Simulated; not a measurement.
# Screened interactions in LiVS2 (P-3m1)

How strongly is the local Coulomb interaction screened in LiVS2 (P-3m1)?

Method: non-magnetic LDA, then constrained RPA, plane waves, PAW.

## (1) The structure

It takes space group P-3m1 (No. 164, trigonal). Conventional cell: a = 3.380 Å, b = 3.380 Å, c = 6.138 Å, α = 90.00°, β = 90.00°, γ = 120.00°. Nearest to Li lie 6 S at 2.54 Å. Nearest to V lie 6 S at 2.43 Å. S has 3 V at 2.43 Å and 3 Li at 2.54 Å nearest. Farther neighbours and most contacts between anions are not listed.

Coordinates:

```cif
data_structure
_symmetry_space_group_name_H-M 'P-3m1'
_symmetry_Int_Tables_number 164
_cell_length_a 3.3803
_cell_length_b 3.3803
_cell_length_c 6.1381
_cell_angle_alpha 90.000
_cell_angle_beta 90.000
_cell_angle_gamma 120.000
_cell_volume 60.74
loop_
_atom_site_label
_atom_site_type_symbol
_atom_site_symmetry_multiplicity
_atom_site_Wyckoff_symbol
_atom_site_fract_x
_atom_site_fract_y
_atom_site_fract_z
_atom_site_occupancy
Li1 Li 1 b 0.00000 0.00000 0.50000 1
V1 V 1 a 0.00000 0.00000 0.00000 1
S1 S 2 d 0.33333 0.66667 0.23500 1
```

The cell and positions come from the Crystallography Open Database and are kept as given unless a step says otherwise. The default PAW set here is soft_2. Its files were made with PBE.

## (2) LDA bands and orbital weights

This step: DFT, LDA, plane waves, PAW.

input.yaml

```yaml
crystal:
  lattice:
    - [2.39023305, 0.0, -2.39023305]
    - [-2.39023305, 2.39023305, 0.0]
    - [3.54383369, 3.54383369, 3.54383369]
  atoms:
    - { symbol: Li, position: [0.0, 0.0, 0.5] }
    - { symbol: V, position: [0.0, 0.0, 0.0] }
    - { symbol: S, position: [0.3333333333, 0.6666666667, 0.235] }
    - { symbol: S, position: [0.6666666667, 0.3333333333, 0.765] }
kpoints:
  mp_grid: { grid: [12, 12, 4] }
  band_path:
    path:
      - [[0.0, 0.0, 0.0], [0.5, 0.0, 0.0], [0.33333333, 0.33333333, 0.0], [0.0, 0.0, 0.0], [0.0, 0.0, 0.5], [0.5, 0.0, 0.5], [0.33333333, 0.33333333, 0.5], [0.0, 0.0, 0.5]]
      - [[0.5, 0.0, 0.5], [0.5, 0.0, 0.0]]
      - [[0.33333333, 0.33333333, 0.5], [0.33333333, 0.33333333, 0.0]]
    npoints: 10
hamiltonian:
  xc: lda
scf:
  occupations: { method: gaussian, width: 0.08 }
  n_extra_bands: 19
  max_iter: 150
output:
  eigenvalues: true
  forces: true
  stress: true
  fatbands: true
  write_density: true
  write_potential: true
  elf: true
  volumetric_format: npy
```

Started as:

```bash
dft run input.yaml --threads 4 --pin off --max-ram 9216MiB --backend cpu --events-out ev --progress --plain --runs-dir out
```

Numbers of over 12 decimals in the logs are rounded to 6 here.

The log of the run:

```text
scf.n_extra_bands = 19 over 14 filled bands (N_el = 28.0): the run solves 33 bands
Engine: dft, aarch64-unknown-linux-gnu
Pseudopotentials: kind: paw
Pseudopotential: Li, paw, valence charge 3, recommended cutoff 420 eV (normal), Li.paw
Pseudopotential: V, paw, valence charge 13, recommended cutoff 420 eV (normal), V.paw
Pseudopotential: S, paw, valence charge 6, recommended cutoff 420 eV (normal), S.paw
Functional definition: SPW92
  exchange = slater_x
  correlation = pw_c
Crystal: 4 atoms, lattice volume = 60.740 Å³
Basis set: ecut = 420 eV, 1185 PW (Γ)
Bands: 33, of which v1, the nominal top of the filled ones, is band 14 counted from 1 (13 counted from 0)
Symmetry: 12 space group operations
Space group: P-3m1 (ITA 164), of the structure as read, at distance tolerance 3.9e-5 Å
k-points: 69 of 576
Non-local potential: Li, projectors of the file, l = 0: 3, l = 1: 2, l = 2: 1
Non-local potential: V, projectors of the file, l = 0: 3, l = 1: 2, l = 2: 3, l = 3: 1
Non-local potential: S, projectors of the file, l = 0: 2, l = 1: 2, l = 2: 2
PAW form: soft (Blöchl's): semilocal exchange-correlation on the pseudo side does not see the compensation charge
PAW frozen core: V, regenerated for the run's functional, and the local potential with it (the file was generated under x = pbe(κ = 0.804, μ = 0.219515), c = pbe(β = 0.066725))
PAW frozen core: S, regenerated for the run's functional, and the local potential with it (the file was generated under x = pbe(κ = 0.804, μ = 0.219515), c = pbe(β = 0.066725))
PAW one-centre angular grid: Li, 110 points (default); XC on 64 Gauss nodes
PAW one-centre angular grid: V, 590 points (default); XC on 64 Gauss nodes
PAW one-centre angular grid: S, 110 points (default); XC on 64 Gauss nodes
Initial density: superposition of atomic densities (neutral atoms: chi_scale 0, normalization atom), corrected by the library's trained network
Initial wavefunctions: pseudopotential atomic-orbital guess
Functional: x = slater, c = lda
SCF iter   1: F=—  HF=-4805.773653 eV  |F-HF|=—  |Δ(HF+E_count)|=         —  Δρ=8.28e-3  dr2=4.62e-2  ethr=1.77e-3  ⟨swp⟩=5.0  Hψ=10010  notcnv=0  defer=368
preconditioner: auto → Kerker (q_TF=auto, 2.398 Å⁻¹)  [metal: Δε(μ)=0.048 eV  Ē_g=14.529 eV  σ=0.080 eV  W_gap=0.33  n_scr=22 (ndim 8)  ℏωp=20.2 eV  f_vac=0.000  D(μ)=1.54/eV (n_scr^D=4)]
SCF iter   2: F=—  HF=-4805.764471 eV  |F-HF|=—  |Δ(HF+E_count)|=   9.18e-3  Δρ=4.83e-3  dr2=2.10e-2  ethr=1.65e-4  ⟨swp⟩=1.1  Hψ=2833  notcnv=0  defer=523
SCF iter   3: F=—  HF=-4805.760610 eV  |F-HF|=—  |Δ(HF+E_count)|=   3.86e-3  Δρ=1.38e-3  dr2=1.41e-3  ethr=7.50e-5  ⟨swp⟩=1.4  Hψ=1422  notcnv=0  defer=523
SCF iter   4: F=—  HF=-4805.760380 eV  |F-HF|=—  |Δ(HF+E_count)|=   2.30e-4  Δρ=3.28e-4  dr2=6.30e-5  ethr=5.03e-6  ⟨swp⟩=1.2  Hψ=1417  notcnv=0  defer=523
SCF iter   5: F=—  HF=-4805.760367 eV  |F-HF|=—  |Δ(HF+E_count)|=   1.34e-5  Δρ=8.27e-5  dr2=1.24e-5  ethr=2.25e-7  ⟨swp⟩=2.5  Hψ=2287  notcnv=0  defer=523
SCF iter   6: F=—  HF=-4805.760364 eV  |F-HF|=—  |Δ(HF+E_count)|=   2.19e-6  Δρ=2.14e-5  dr2=1.45e-6  ethr=4.41e-8  ⟨swp⟩=1.9  Hψ=1611  notcnv=0  defer=523
SCF iter   7: F=-4805.760364 eV  HF=-4805.760364 eV  |F-HF|=1.49e-8  |Δ(HF+E_count)|=   3.46e-7  Δρ=6.24e-6  dr2=3.38e-8  ethr=3.57e-10  ⟨swp⟩=11.7  Hψ=14611  notcnv=0
SCF 1 converged in 7 iterations: F = -4805.760364 eV  dr2 = 3.38e-8
  greatest PAW one-centre occupation: 1.000 electrons in one spin orbital (limit 2), on the Li atom at site 0 (counted from 0), in its partial waves of l = 0
NSCF: frozen V_eff on 93 k-points
SCF converged after 7 iterations
Free energy (F): -4805.760364 eV
Harris-Foulkes:  -4805.760364 eV  (|F-HF|=1.49e-8)
Internal energy: -4805.754901 eV  (E = F + TS)
E sigma→0 (E₀):  -4805.757633 eV
Entropy (-TS):   -0.005463 eV (-1.366 meV/atom)
Fermi energy:    8.907860 eV
--- Per-component energies (eV) ---
  E_band       = -301.782574
  E_kinetic    = 572.301603
  E_local      = -1965.469690  (includes V_loc(G=0)·N_el)
  E_nonlocal   = -15.771007
  E_hartree    = 841.231733
  E_xc         = -333.258362
  E_vxc        = -355.231262  (∫ρ·V_xc dr)
  E_paw        = -2217.163939  (= ΣΔE_a)
  E_vpaw       = -220.077567  (= ΣTr[D̂ρ^β])
  E_aug_tail   = 0.000268  (compensation charges beyond the density's cutoff)
  E_ewald      = -1688.278053
  E_core_change = 0.652545  (= ΣΔE_core)
  E_smearing   = -0.005463  (= −TS)
  E_closure    = -0.000000  (closes the sum)
  Σ components = -4805.760364   (vs F -4805.760364, Δ=0.00e0)
--- Forces (eV/Å), atoms counted from 1 ---
  atom   1  Li     0.00000000     0.00000000     0.00000000
  atom   2  V     -0.00000000     0.00000000     0.00000000
  atom   3  S     -0.42087555    -0.42087555    -0.42087555
  atom   4  S      0.42087555     0.42087555     0.42087555
  max |Σ_I F_I| component: 0.00e0 eV/Å
--- Stress (GPa, compression-positive) ---
       -9.646818       0.423695       0.423695
        0.423695      -9.646818       0.423695
        0.423695       0.423695      -9.646818
  P = ⅓ Tr σ = -9.6468 GPa (-96.468 kbar)
--- Band table (eV; the first three rows and the last of 69) ---
  k-point 0: bands = [... 10 lower, 7.0141, 8.0538, 8.0538, 8.5144, 8.5144, 8.5390, 11.1099, 11.1099, ... 15 higher]
  k-point 1: bands = [... 10 lower, 6.0726, 8.0188, 8.0188, 8.5053, 8.5053, 8.9341, 11.1822, 11.1822, ... 15 higher]
  k-point 2: bands = [... 10 lower, 5.5888, 7.9858, 7.9858, 8.4943, 8.4943, 9.1265, 11.2566, 11.2566, ... 15 higher]
  k-point 68: bands = [... 10 lower, 4.7317, 5.4420, 5.4420, 9.1417, 9.1417, 9.1853, 11.0747, 11.0747, ... 15 higher]
```

Elapsed: 4.4 s, on 4 threads of Arm Neoverse V1, shared host; peak memory 0.44 GiB.

In the SCF lines HF is the Harris–Foulkes energy and dr2 the Hartree energy of the density residual, in eV; the loop may stop once dr2 is under the threshold and the program's other checks hold. Hψ counts applications of the Hamiltonian.

This step gave:

* pressure: -9.647 GPa

The electronic bands at the labelled points (eV, zero at the Fermi level):

```tsv
point	band 11	band 12	band 13	band 14	band 15	band 16	band 17	band 18
Γ	-1.89	-0.85	-0.85	-0.39	-0.39	-0.37	2.20	2.20
halfway	-3.26	-2.18	-2.12	-0.70	0.36	0.43	1.83	2.18
M	-3.98	-3.38	-2.55	-0.89	0.46	0.89	2.25	2.43
halfway	-3.98	-3.76	-3.58	-0.15	0.47	0.76	1.61	1.98
K	-4.04	-3.94	-3.94	0.29	0.61	0.61	1.39	1.39
halfway	-3.42	-3.02	-2.21	-0.39	0.29	0.65	1.45	2.28
Γ	-1.89	-0.85	-0.85	-0.39	-0.39	-0.37	2.20	2.20
halfway	-2.84	-0.89	-0.89	-0.40	-0.40	0.03	2.27	2.27
A	-3.32	-0.92	-0.92	-0.41	-0.41	0.22	2.35	2.35
halfway	-3.31	-2.87	-2.05	-0.63	0.46	0.74	1.52	1.95
L	-3.56	-2.79	-2.22	-1.25	0.46	0.84	1.91	2.70
halfway	-3.85	-3.31	-3.07	-0.56	0.48	0.68	1.64	2.70
H	-4.18	-3.47	-3.47	0.23	0.23	0.28	2.17	2.17
halfway	-3.30	-2.94	-2.84	-0.15	0.05	0.85	1.52	1.85
A	-3.32	-0.92	-0.92	-0.41	-0.41	0.22	2.35	2.35
jump to L	-3.56	-2.79	-2.22	-1.25	0.46	0.84	1.91	2.70
halfway	-3.48	-3.35	-2.38	-1.02	0.46	0.87	2.16	2.49
M	-3.98	-3.38	-2.55	-0.89	0.46	0.89	2.25	2.43
jump to H	-4.18	-3.47	-3.47	0.23	0.23	0.28	2.17	2.17
halfway	-4.11	-3.69	-3.69	0.28	0.39	0.39	1.77	1.77
K	-4.04	-3.94	-3.94	0.29	0.61	0.61	1.39	1.39
```

Of the projections kept (V 3d, S 3p), the largest for each band there; the rest of the weight can lie on other orbitals:

```tsv
point	band 11	band 12	band 13	band 14	band 15	band 16	band 17	band 18
Γ	S 3p 0.98	S 3p 0.99	S 3p 0.99	V 3d 0.97	V 3d 0.97	V 3d 0.85	S 3p 0.49	S 3p 0.49
M	S 3p 0.60	S 3p 0.58	S 3p 0.98	V 3d 0.81	V 3d 1.00	V 3d 0.91	V 3d 0.55	V 3d 0.57
K	S 3p 0.95	S 3p 0.80	S 3p 0.80	V 3d 0.91	V 3d 0.82	V 3d 0.82	V 3d 0.67	V 3d 0.67
Γ	S 3p 0.98	S 3p 0.99	S 3p 0.99	V 3d 0.97	V 3d 0.97	V 3d 0.85	S 3p 0.49	S 3p 0.49
A	V 3d 0.50	S 3p 0.99	S 3p 0.99	V 3d 0.97	V 3d 0.97	V 3d 0.77	S 3p 0.49	S 3p 0.49
L	S 3p 0.62	S 3p 0.97	S 3p 0.98	V 3d 0.84	V 3d 0.99	V 3d 0.92	V 3d 0.58	V 3d 0.65
```

Electrostatic potential energy in the ac plane at fractional y = 0.000, with atoms of Li and V within 0.2 Å of it. With pseudopotentials it is smooth inside the atoms' cores, unlike the true potential.

Ten even steps from '0' (-24 eV) to '9' (11 eV), each cell a mean:
```
21002789999872001
00015889999885100
11357899999987531
66788998888998876
99999988888899999
99999988778899999
99999998888999999
99999999999999999
78899999999999988
44689999999999864
01368999999998631
00258999999998520
00258999999998520
33578999999998753
77899999999999987
99999999999999999
99999998888999999
99999988778899999
99999988778899999
77889998888999887
23468899999988643
00025899999985200
11003789999873001
32002689999862002
```
Columns run along a (3.4 Å; values clipped at the 3rd and 97th percentile), rows up along c (6.1 Å). Atoms in or near the plane, at fractional coordinates: Li at (0.00, 0.50), V at (0.00, 0.00).

ELF in the ac plane at fractional y = 0.000, with atoms of Li and V within 0.2 Å of it. It is the smooth field of the valence electrons, not physical close to the nuclei.

Ten even steps from '_' (0.0) to '@' (1.0), each cell a mean:
```
######++::....::::::::....::++####
##**++--....::--====--::....--++**
====--....::==++****++==::....--==
........--++**########**++--......
......::==**############**==::....
....::--++**############**++--::..
....::--==**############**==--::..
____..::--++**########**++--::..__
________::==++********++==::______
==::______::--========--::______::
@@@@++______............______++@@
@@@@%%::____________________::%%@@
@@@@**..____............____..**@@
++==..____..::--------::..____..==
________..--++++****++++--..______
______..--++****####****++--..____
......::==****########****==::....
....::--++**############**++--::..
......--==**############**==--....
......::--++**########**++--::....
----::....--++********++--....::--
****++--....::========::....--++**
######++::....::----::....::++####
**####**--......::::......--**####
```
Columns run along a (3.4 Å), rows up along c (6.1 Å). Atoms in or near the plane, at fractional coordinates: Li at (0.00, 0.50), V at (0.00, 0.00).

## (3) Constrained RPA: V t2g, bands v1 to c2, 6×6×4 mesh, medium accuracy

Constrained RPA screens the interaction with every transition except those inside the target bands, which a later many-body model would treat itself.

This step: constrained RPA on LDA, plane waves, PAW.

input.yaml, the sections that differ from step 2:

```yaml
kpoints:
  mp_grid: { grid: [12, 12, 4] }
output:
  crpa:
    kmesh: [6, 6, 4]
    target_bands: [v1, c2]
    projections: [{ species: V, l: d, shell: 3, orbitals: [dxz, dyz, dxy] }]
  local_orbitals:
    kmesh: [6, 6, 4]
    orbitals: [{ species: V, l: d, shell: 3, orbitals: [dxz, dyz, dxy] }]
    window: { bands: [v1, c2] }
    seedname: lo
# crystal, hamiltonian, scf: as in step 2
```

The log of the run:

```text
[...]
Crystal: 4 atoms, lattice volume = 60.740 Å³
Basis set: ecut = 420 eV, 1185 PW (Γ)
Bands: 33, of which v1, the nominal top of the filled ones, is band 14 counted from 1 (13 counted from 0)
Symmetry: 12 space group operations
[...]
k-points: 69 of 576
[...]
SCF iter   1: F=—  HF=-4805.773651 eV  |F-HF|=—  |Δ(HF+E_count)|=         —  Δρ=8.28e-3  dr2=4.62e-2  ethr=1.77e-3  ⟨swp⟩=5.0  Hψ=10010  notcnv=0  defer=368
[...]
SCF iter   7: F=-4805.760364 eV  HF=-4805.760364 eV  |F-HF|=1.50e-8  |Δ(HF+E_count)|=   3.46e-7  Δρ=6.24e-6  dr2=3.38e-8  ethr=3.57e-10  ⟨swp⟩=7.0  Hψ=10324  notcnv=0
SCF 1 converged in 7 iterations: F = -4805.760364 eV  dr2 = 3.38e-8
[...]
NSCF: frozen V_eff on 27 k-points
[...]
cRPA screening: q 1/144
cRPA screening: q 2/144
cRPA screening: q 4/144 (q-point 3)
cRPA screening: q 5/144
cRPA screening: q 11/144 (q-point 6)
cRPA screening: q 17/144 (q-point 7)
cRPA screening: q 23/144 (q-point 8)
cRPA screening: q 29/144 (q-point 9)
cRPA screening: q 35/144 (q-point 10)
cRPA screening: q 41/144 (q-point 11)
cRPA screening: q 47/144 (q-point 12)
cRPA screening: q 53/144 (q-point 13)
cRPA screening: q 56/144 (q-point 14)
cRPA screening: q 62/144 (q-point 15)
cRPA screening: q 65/144 (q-point 29)
cRPA screening: q 71/144 (q-point 30)
cRPA screening: q 83/144 (q-point 31)
cRPA screening: q 89/144 (q-point 33)
cRPA screening: q 101/144 (q-point 34)
cRPA screening: q 113/144 (q-point 35)
cRPA screening: q 125/144 (q-point 36)
cRPA screening: q 137/144 (q-point 57)
cRPA screening: q 139/144 (q-point 58)
cRPA screening: q 143/144 (q-point 59)
SCF converged after 7 iterations
Free energy (F): -4805.760364 eV
[...]
Internal energy: -4805.754901 eV  (E = F + TS)
E sigma→0 (E₀):  -4805.757633 eV
Entropy (-TS):   -0.005463 eV (-1.366 meV/atom)
Fermi energy:    8.907860 eV
[...]
--- Band table (eV; the first three rows and the last of 69) ---
  k-point 0: bands = [... 10 lower, 7.0141, 8.0538, 8.0538, 8.5144, 8.5144, 8.5390, 11.1099, 11.1099, ... 15 higher]
  k-point 1: bands = [... 10 lower, 6.0726, 8.0188, 8.0188, 8.5053, 8.5053, 8.9341, 11.1822, 11.1822, ... 15 higher]
  k-point 2: bands = [... 10 lower, 5.5888, 7.9858, 7.9858, 8.4943, 8.4943, 9.1265, 11.2566, 11.2566, ... 15 higher]
  k-point 68: bands = [... 10 lower, 4.7317, 5.4420, 5.4420, 9.1417, 9.1417, 9.1853, 11.0747, 11.0747, ... 15 higher]
--- cRPA (band scheme, projected local orbitals): target bands 14..16 (1-based), 3 Wannier function(s), 6×6×4 mesh, 32 bands' worth read of 37 solved, ecut_chi 136.0 eV, v(q+G=0) probe_charge, pair densities all_electron ---
  bands read: the sum over 32 bands ends inside a degenerate multiplet in 6 slots, whose members it reads at an even weight; the widest, k=56: bands 32 to 33 (counted from 1) at 1/2 each
  χ-basis size per q: N_G = 213..228
  window electrons = 2.0000, filled by tetrahedron_uncorrected; constrained ε̄⁻¹(q = 0, 0) head = 0.112861; min gauge Gram eig = 0.6550
  Kanamori averages over each shell's own Wannier functions (sites counted from 0, functions from 1):
    Site 1, 3D, 3 of 5 d orbitals (Wannier functions 1, 2, 3; wannier90's mr 2, 3, 5):
      screened: U = 2.0943 eV, U' = 1.3949 eV, J = 0.3366 eV
      screened, to within: U = 5.4e-3 eV, U' = 5.4e-3 eV, J = 6.9e-4 eV
      bare: V = 13.9112 eV, V' = 12.9250 eV, J = 0.4708 eV
  Hermiticity witness max|P − P†| over intra, direct and exchange elements: 3.55e-15 eV (screened), 4.54e-24 eV (bare)
  Reality witness max|Im| over intra, direct and exchange elements: 2.87e-21 eV (screened), 7.49e-20 eV (bare)
```

The job ended after 2.1 min (4 threads; peak memory 0.59 GiB; 7.8 min of CPU time).

This step gave:

| Item | Value |
| --- | --- |
| U | 2.094 eV |
| U prime (inter-orbital) | 1.395 eV |
| J | 0.3366 eV |
| bare V | 13.91 eV |
| bare J | 0.4708 eV |
| stated bound on U | 0.005397 eV |
| U over bare V | 0.1505 |
| electrons in the window | 2.000 |
| head of the constrained inverse dielectric matrix | 0.1129 |
| least eigenvalue of the projection's overlap | 0.6550 |
| target functions | 3 |
| bands in the sums | 32 |
| r.m.s. miss of the model bands | 0.03327 eV |
| width of the target bands | 2.157 eV |
| weight of the projected orbitals in the window | 0.8587 |

On the V t2g shell, screening brings the on-site interaction from 13.9 eV down to U = 2.09 eV.

Kanamori averages over each shell's functions. Crpa shells, by row:

```tsv
site	element	shell	orbitals	U (eV)	U' (eV)	J (eV)	bare V (eV)	bare V' (eV)	bare J (eV)	bound on U (eV)
2	V	3D	3	2.094	1.395	0.3366	13.91	12.93	0.4708	0.005397
```

Density-density elements U_iijj, eV. U matrix, by row:

```tsv
orbital	V2 dxz	V2 dyz	V2 dxy
V2 dxz	2.094	1.395	1.395
V2 dyz	1.395	2.094	1.395
V2 dxy	1.395	1.395	2.094
```

Exchange elements U_ijji, eV. J matrix, by row:

```tsv
orbital	V2 dxz	V2 dyz	V2 dxy
V2 dxz	-	0.337	0.337
V2 dyz	0.337	-	0.337
V2 dxy	0.337	0.337	-
```

Projected local orbitals of the target window. Electronic bands along the path, in eV, zero at the Fermi level; # counts the bands kept:

```tsv
point	#1	#2	#3
Γ	-0.39	-0.39	-0.37
halfway	-0.69	0.41	0.49
M	-0.89	0.46	0.89
halfway	-0.12	0.45	0.76
K	0.29	0.61	0.61
halfway	-0.39	0.29	0.65
Γ	-0.39	-0.39	-0.37
halfway	-0.40	-0.40	0.03
A	-0.41	-0.41	0.22
halfway	-0.63	0.49	0.82
L	-1.25	0.46	0.84
halfway	-0.55	0.46	0.66
H	0.23	0.23	0.28
halfway	-0.15	0.05	0.85
A	-0.41	-0.41	0.22
jump to L	-1.25	0.46	0.84
halfway	-1.02	0.46	0.87
M	-0.89	0.46	0.89
jump to H	0.23	0.23	0.28
halfway	0.28	0.39	0.39
K	0.29	0.61	0.61
```

The same for Kohn-Sham, solved directly:

```tsv
point	#1	#2	#3
Γ	-0.39	-0.39	-0.37
M	-0.89	0.46	0.89
K	0.29	0.61	0.61
Γ	-0.39	-0.39	-0.37
A	-0.41	-0.41	0.22
L	-1.25	0.46	0.84
H	0.23	0.23	0.28
A	-0.41	-0.41	0.22
L	-1.25	0.46	0.84
M	-0.89	0.46	0.89
H	0.23	0.23	0.28
K	0.29	0.61	0.61
```

The first set of electronic bands as a text plot (rows in eV):

```
    0.8 |       ***                    *  **        **   ****
    0.8 |      *   *                  * **  *     **  *
    0.7 |     *     ** ****          *       *   *
    0.6 |    *       ***   *                                    *
    0.5 |       ** **   *              ******** *      * ****  *
    0.4 |    ***  *      *  *       * *       *
    0.3 |   *        *    *                    *        *    ****
    0.2 |           * *           ** *                       *
    0.1 |  *           *   *     *             **
    0.0 |                    *                   *****
    0.0 |                   *       *             *   *
   -0.1 | *        *    *       *             *    *****
   -0.2 |                    **                        *
   -0.3 |*               *    **   **                   *
   -0.4 |**               ********** *
   -0.5 |  *      *                   *
   -0.6 |   *                          *     *
   -0.7 |
   -0.8 |    *
   -0.9 |     ****
   -0.9 |                               *   *              **
   -1.0 |
   -1.1 |                                *                *
   -1.2 |                                 **             *
         Γ       M   K         Γ   A       L   H        A|L M|H K
```

Onsite levels, by row:

```tsv
orbital	level less Fermi level (eV)
V2 dxz	0.1768
V2 dyz	0.1768
V2 dxy	0.1768
```

Largest distinct elements between sites. Hoppings, by row:

```tsv
from	to	cell	distance (Å)	t (eV)
V2 dxy	V2 dxy	0 1 0	3.38	-0.3015
V2 dxy	V2 dxy	-1 0 0	3.38	0.0977
V2 dxz	V2 dxz	-2 0 0	6.761	-0.0851
V2 dyz	V2 dxy	-1 0 0	3.38	0.0604
V2 dxy	V2 dxy	1 1 1	7.007	-0.0452
V2 dyz	V2 dxz	0 0 -1	6.138	-0.031
V2 dxy	V2 dxy	0 -3 0	10.14	-0.0281
V2 dxz	V2 dxy	1 -1 0	5.855	-0.0236
V2 dxy	V2 dxy	-2 -1 -1	8.483	0.0166
V2 dyz	V2 dxy	0 1 1	7.007	-0.0157
V2 dxz	V2 dyz	-1 0 0	3.38	-0.0146
V2 dxy	V2 dyz	-1 2 0	8.943	0.012
```

(Part 1 of 2 ends here.)

[Paths, hosts, dates, memory and timing lines, banners, echoed tables and standing remarks are left out of the program output.]

[Logs are printed without paths, hosts, clocks, repeated set-up lines and the standing remarks that a program may print on its own settings, such as how far it seeks lower states.]

[Runs of the session that timed out or met a known fault of the program may be left out.]

[Hosts, paths, dates, database ids (printed as entryN), source tags and the programs' standing remarks are cut or masked in the printed files.]
